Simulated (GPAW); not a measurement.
## Optical spectrum of Te2Pt (Moncheite), level by level

Aim: to see which settings the spectrum of Te2Pt (Moncheite) depends on, and what each costs. The cell comes from an older database entry, whose edges can differ from later determinations, mostly by under a per cent.

Program: GPAW 26.7.0. Level of theory: DFT, PBE, plane-wave PAW (GPAW data sets), scalar-relativistic, RPA, optical limit. Results are calculated unless marked as measured.

The database entry behind the starting cell differs from later determinations by our own check (about 0.4 % short, ideal inner coordinate), so it need not match the best structure at ambient conditions.

## 1. The starting structure

The structure is trigonal, space group P-3m1 (No. 164). The conventional cell has a = 4.010 Å, b = 4.010 Å, c = 5.201 Å, α = 90.00°, β = 90.00°, γ = 120.00°. Pt has 6 Te at 2.66 Å nearest. Nearest to Te lie 3 Pt at 2.66 Å. Farther neighbours and most contacts between anions are not listed.

## 2. Ground state

The self-consistent density comes first; it also tells whether there is a gap, which decides the occupations and the need for a Drude term.

This step: DFT, PBE, plane-wave PAW (GPAW data sets), scalar-relativistic, ground state (GPAW 26.7.0).

The input, gs.py:

```python
from ase import Atoms
from ase.dft.bandgap import bandgap
from gpaw import GPAW, PW, FermiDirac

atoms = Atoms(['Pt', 'Te', 'Te'],
              cell=[[4.010000000014, 0.000000000000, 0.000000000000],
                    [-2.005000000007, 3.472761869188, 0.000000000000],
                    [0.000000000000, 0.000000000000, 5.201000000000]],
              scaled_positions=[[0.000000000000, 0.000000000000, 0.000000000000],
                                [0.666666666667, 0.333333333333, 0.750000000000],
                                [0.333333333333, 0.666666666667, 0.250000000000]],
              pbc=[True, True, True])
atoms.calc = GPAW(mode=PW(450), xc='PBE', kpts={'size': (7, 7, 5), 'gamma': True},
                  occupations=FermiDirac(0.05), maxiter=150, txt='gs.txt')
print('energy (eV)', atoms.get_potential_energy())
print('Fermi level (eV)', atoms.calc.get_fermi_level())
print('valence electrons', atoms.calc.get_number_of_electrons())
print('gap (eV)', bandgap(atoms.calc, output=None)[0])
print('direct gap (eV)', bandgap(atoms.calc, direct=True, output=None)[0])
atoms.calc.write('gs.gpw')
```

The run is started by

```sh
$ OMP_NUM_THREADS=1 python gs.py
```

Numbers of over 12 decimals in the logs are rounded to 6 here.

Output:

```text
__  _  _
 | _ |_)|_||  |
 |__||  | ||/\| - 26.7.0

Versions:
  Python: 3.12.14
  ASE:    3.29.0
  Numpy:  2.5.5
  Scipy:  1.18.1
  Libxc:  7.0.0

Input parameters:
  mode=PW(ecut=450.000000),
  kpts=MonkhorstPack(size=(7, 7, 5), gamma=True),
  maxiter=150,
  occupations=Occupations(name='fermi-dirac', width=0.05, fixmagmom=False),
  xc=XC(name='PBE')

Diagonalizing LCAO Hamiltonian
Converting LCAO to pw mode

[...]
| band index |      eig [eV] | occ [0-2] |
|          0 |       -44.782 |     2.000 |
|        ... |               |           |
|          5 |         2.033 |     2.000 |
|          6 |         2.846 |     2.000 |
[...]
|         18 |        14.826 |     0.000 |
|         19 |        14.826 |     0.000 |

No gap
No difference between direct/indirect transitions

--- standard output ---
energy (eV) -13.893998
Fermi level (eV) 8.956270
valence electrons 28.0
gap (eV) 0.0
direct gap (eV) 0.0
[key lines of the parts left out:]
Converged in 9 steps
Free energy:     -13.900907
dipole moment: (-6.887064, -11.928745, -17.865147)  # |e|*Ang
```

Run time: 13 s. Hardware: 1 thread of Arm Neoverse V2, shared host; peak memory 0.16 GiB.

Numbers from this step:

```
energy       : -13.89 eV
Fermi energy : 8.956 eV
electrons    : 28
```

There are states at the Fermi level within the smearing, so the occupations stay smeared and the carriers get a Drude term.

## 3. Bands for the response

The response needs many more empty bands than the density does.

This step: DFT, PBE, plane-wave PAW (GPAW data sets), scalar-relativistic, bands at fixed density (GPAW 26.7.0).

The input, nscf.py:

```python
from ase.dft.bandgap import bandgap
from gpaw import GPAW, FermiDirac

calc = GPAW('gs.gpw').fixed_density(kpts={'size': (12, 12, 8), 'gamma': True}, nbands=56, convergence={'bands': 50},
                                    occupations=FermiDirac(0.05), txt='nscf.txt')
print('gap (eV)', bandgap(calc, output=None)[0])
print('direct gap (eV)', bandgap(calc, direct=True, output=None)[0])
print('top band over the Fermi level (eV)', min(calc.get_eigenvalues(kpt=k)[49] for k in range(len(calc.get_ibz_k_points()))) - calc.get_fermi_level())
calc.write('full.gpw', mode='all')
```

The run is started by

```sh
$ OMP_NUM_THREADS=1 python nscf.py
```

Output:

```text
Diagonalizing LCAO Hamiltonian
Converting LCAO to pw mode
convergence criteria:
- Maximum integral of absolute [eigenst]ate change: 4e-08 eV^2 / valence electron
maximum number of iterations: 150

SCF iterations
|iter     |      energy | eigst |  dens |
|iter:   1||             | +3.52 |       |
|iter:   2||             | +2.25 |       |
|iter:   3||             | +1.24 |       |
[...]
|iter:  15||             | -6.85 |       |
|iter:  16||             | -7.16 |       |
|iter:  17||             | -7.42c|       |
SCF steps: 17
  __  _  _
 | _ |_)|_||  |
 |__||  | ||/\| - 26.7.0

Versions:
  Python: 3.12.14
  ASE:    3.29.0
  Numpy:  2.5.5
  Scipy:  1.18.1
  Libxc:  7.0.0

Input parameters:
  mode=PW(ecut=450.000000),
  convergence={'bands': 50},
  gpts=array([20, 20, 27]),
  kpts=MonkhorstPack(size=(12, 12, 8), gamma=True),
  maxiter=150,
  nbands=56,
  occupations=Occupations(name='fermi-dirac', width=0.05, fixmagmom=False),
  parallel={},
  xc=XC(name='PBE')

--- standard output ---
gap (eV) 0.0
direct gap (eV) 0.0
top band over the Fermi level (eV) 26.263254
```

Run time: 3.7 min. Hardware: 1 thread; peak memory 0.38 GiB.

## 4. Dielectric function, RPA

Transitions between filled and empty bands, summed over the zone, give the optical response, so mesh, band count and broadening shape it.

The induced potential is part of this response.

This step: DFT, PBE, plane-wave PAW (GPAW data sets), scalar-relativistic, RPA, optical limit (GPAW 26.7.0).

The input, df.py:

```python
from gpaw.response.df import DielectricFunction

df = DielectricFunction('full.gpw', frequencies={'type': 'nonlinear', 'domega0': 0.03, 'omega2': 8},
                        ecut=50,
                        eta=0.1,
                        nbands=50,
                        rate=0.1,
                        txt='df.txt')
for direction in ['x', 'z']:
    df.get_dielectric_function(xc='RPA', direction=direction, filename=f'df_{direction}.csv')
```

The run is started by

```sh
$ OMP_NUM_THREADS=1 python df.py
```

Output:

```text
Using integrator: PointIntegrator
NonLinearFrequencyDescriptor(from 0.000 to 85.358 eV, 526 points)
Nonperiodic BCs:  [False False False]
Using integrator: PointIntegrator
NonLinearFrequencyDescriptor(from 0.000 to 85.358 eV, 526 points)
Nonperiodic BCs:  [False False False]
Using integrator: PointIntegrator

Calculating chi0 body with:
    Ground state adapter containing:
    Number of spins: 1
    Number of kpoints: 1152
    Number of irreducible kpoints: 131
    Number of completely occupied states: 11
    Number of partially occupied states: 16

[...]
Integral kind: spectral function wings

Calculating drude chi0 with:
    Number of frequency points:526
    Plasma frequency decay rate: 0.1 eV

    Ground state adapter containing:
    Number of spins: 1
    Number of kpoints: 1152
    Number of irreducible kpoints: 131
    Number of completely occupied states: 11
    Number of partially occupied states: 16

Symmetries of q_c:
    Direct symmetries (Uq -> q): 12
    Indirect symmetries (TUq -> q): 0
In total 12 allowed symmetries.

131 groups of equivalent kpoints. 88.628472% reduction.

Integral kind: intraband
Plasma frequency:
[[4.05-0.j 0.  +0.j 0.  +0.j]
 [0.  +0.j 4.05-0.j 0.  +0.j]
 [0.  +0.j 0.  -0.j 3.64-0.j]]
```

Elapsed: 33 s, on 1 thread; peak memory 0.32 GiB.

Read-outs, printed or worked out from the files:

| Quantity | Value |
| --- | --- |
| centre of weight of the strongest loss peak in the window | 20.84 eV |

The Im ε has structure finer than the step of the table below, so its rows give means over 1 eV, whole bins alone (the curve runs from 0.305 to 25.0 eV). Peaks (eV: height): E ∥ x 0.7: 66.9; E ∥ z 0.7: 36.3, 1.1: 21.8, 2.2: 26.3.

Sum at mesh points, not converged in k. Im ε against photon energy; means over each step:

```
photon energy (eV)  E ∥ x  E ∥ z
                 1   43.4   23.2
                 2   25.6   20.8
                 3   10.6   12.5
                 4   7.06   6.57
                 5   6.52   6.16
                 6   6.69   4.64
                 7   5.64   3.04
                 8   3.42   2.95
                 9   2.73   3.14
                10   2.88   2.92
                11   2.31   2.45
                12   1.70   1.83
                13   1.36   1.53
                14   1.17   1.24
                15   1.03   1.17
                16  0.838  0.978
                17  0.652  0.811
                18  0.545  0.631
                19  0.431  0.524
                20  0.381  0.425
                21  0.350  0.375
                22  0.314  0.334
                23  0.271  0.325
                24  0.235  0.319
```

## 5. Local-field cutoff, 130 eV

Local fields come from the short-wavelength part of the response; the cutoff sets how many plane waves describe it.

The input, df.py:

```python
from gpaw.response.df import DielectricFunction

df = DielectricFunction('full.gpw', frequencies={'type': 'nonlinear', 'domega0': 0.03, 'omega2': 8},
                        ecut=130,
                        eta=0.1,
                        nbands=50,
                        rate=0.1,
                        txt='df.txt')
for direction in ['z']:
    df.get_dielectric_function(xc='RPA', direction=direction, filename=f'df_{direction}.csv')
```

The run is started by

```sh
$ OMP_NUM_THREADS=1 python df.py
```

Output:

```text
Using integrator: PointIntegrator
NonLinearFrequencyDescriptor(from 0.000 to 85.358 eV, 526 points)
Nonperiodic BCs:  [False False False]
Using integrator: PointIntegrator
NonLinearFrequencyDescriptor(from 0.000 to 85.358 eV, 526 points)
Nonperiodic BCs:  [False False False]
Using integrator: PointIntegrator

Calculating chi0 body with:
    Ground state adapter containing:
    Number of spins: 1
    Number of kpoints: 1152
    Number of irreducible kpoints: 131
    Number of completely occupied states: 11
    Number of partially occupied states: 16

[...]
Integral kind: spectral function wings

Calculating drude chi0 with:
    Number of frequency points:526
    Plasma frequency decay rate: 0.1 eV

    Ground state adapter containing:
    Number of spins: 1
    Number of kpoints: 1152
    Number of irreducible kpoints: 131
    Number of completely occupied states: 11
    Number of partially occupied states: 16

Symmetries of q_c:
    Direct symmetries (Uq -> q): 12
    Indirect symmetries (TUq -> q): 0
In total 12 allowed symmetries.

131 groups of equivalent kpoints. 88.628472% reduction.

Integral kind: intraband
Plasma frequency:
[[4.05-0.j 0.  +0.j 0.  +0.j]
 [0.  +0.j 4.05-0.j 0.  +0.j]
 [0.  +0.j 0.  -0.j 3.64-0.j]]
```

Elapsed: 53 s, on 1 thread; peak memory 1.6 GiB.

Numbers from this step:

| Quantity | Value |
| --- | --- |
| centre of weight of the main loss peak, E along z | 20.19 eV |

The Im ε has structure finer than the step of the table below, so its rows give means over 1 eV, whole bins alone (the curve runs from 0.305 to 25.0 eV). Peaks (eV: height): base run 0.7: 36.3, 1.1: 21.8, 2.2: 26.3; local-field cutoff, 130 eV 0.7: 36.0, 1.1: 21.6, 2.2: 25.9.

The runs together. The Im ε by photon energy; means over each step:

```
photon energy (eV)  base run  local-field cutoff, 130 eV
                 1      23.2                        23.0
                 2      20.8                        20.5
                 3      12.5                        12.4
                 4      6.57                        6.58
                 5      6.16                        6.16
                 6      4.64                        4.66
                 7      3.04                        3.08
                 8      2.95                        2.96
                 9      3.14                        3.12
                10      2.92                        2.91
                11      2.45                        2.44
                12      1.83                        1.84
                13      1.53                        1.54
                14      1.24                        1.24
                15      1.17                        1.16
                16     0.978                       0.971
                17     0.811                       0.806
                18     0.631                       0.632
                19     0.524                       0.527
                20     0.425                       0.429
                21     0.375                       0.377
                22     0.334                       0.336
                23     0.325                       0.327
                24     0.319                       0.320
```

## 6. Carrier damping, 0.01 eV

The carriers' scattering rate is a typed number in the Drude term.

The input, df.py:

```python
from gpaw.response.df import DielectricFunction

df = DielectricFunction('full.gpw', frequencies={'type': 'nonlinear', 'domega0': 0.03, 'omega2': 8},
                        ecut=50,
                        eta=0.1,
                        nbands=50,
                        rate=0.01,
                        txt='df.txt')
for direction in ['x']:
    df.get_dielectric_function(xc='RPA', direction=direction, filename=f'df_{direction}.csv')
```

The run is started by

```sh
$ OMP_NUM_THREADS=1 python df.py
```

Output:

```text
Using integrator: PointIntegrator
NonLinearFrequencyDescriptor(from 0.000 to 85.358 eV, 526 points)
Nonperiodic BCs:  [False False False]
Using integrator: PointIntegrator
NonLinearFrequencyDescriptor(from 0.000 to 85.358 eV, 526 points)
Nonperiodic BCs:  [False False False]
Using integrator: PointIntegrator

Calculating chi0 body with:
    Ground state adapter containing:
    Number of spins: 1
    Number of kpoints: 1152
    Number of irreducible kpoints: 131
    Number of completely occupied states: 11
    Number of partially occupied states: 16

[...]
Integral kind: spectral function wings

Calculating drude chi0 with:
    Number of frequency points:526
    Plasma frequency decay rate: 0.01 eV

    Ground state adapter containing:
    Number of spins: 1
    Number of kpoints: 1152
    Number of irreducible kpoints: 131
    Number of completely occupied states: 11
    Number of partially occupied states: 16

Symmetries of q_c:
    Direct symmetries (Uq -> q): 12
    Indirect symmetries (TUq -> q): 0
In total 12 allowed symmetries.

131 groups of equivalent kpoints. 88.628472% reduction.

Integral kind: intraband
Plasma frequency:
[[4.05-0.j 0.  +0.j 0.  +0.j]
 [0.  +0.j 4.05-0.j 0.  +0.j]
 [0.  +0.j 0.  -0.j 3.64-0.j]]
```

Run time: 33 s. Hardware: 1 thread; peak memory 0.32 GiB.

[end of part 1 of 2]

[Machine, clock and banner lines and Python warnings are left out of the logs.]

[Logs are printed without paths, hosts, clocks, repeated set-up lines and the standing remarks that a program may print on its own settings, such as how far it seeks lower states.]

[Hosts, paths, dates, database ids (printed as entryN), source tags and the programs' standing remarks are cut or masked in the printed files.]
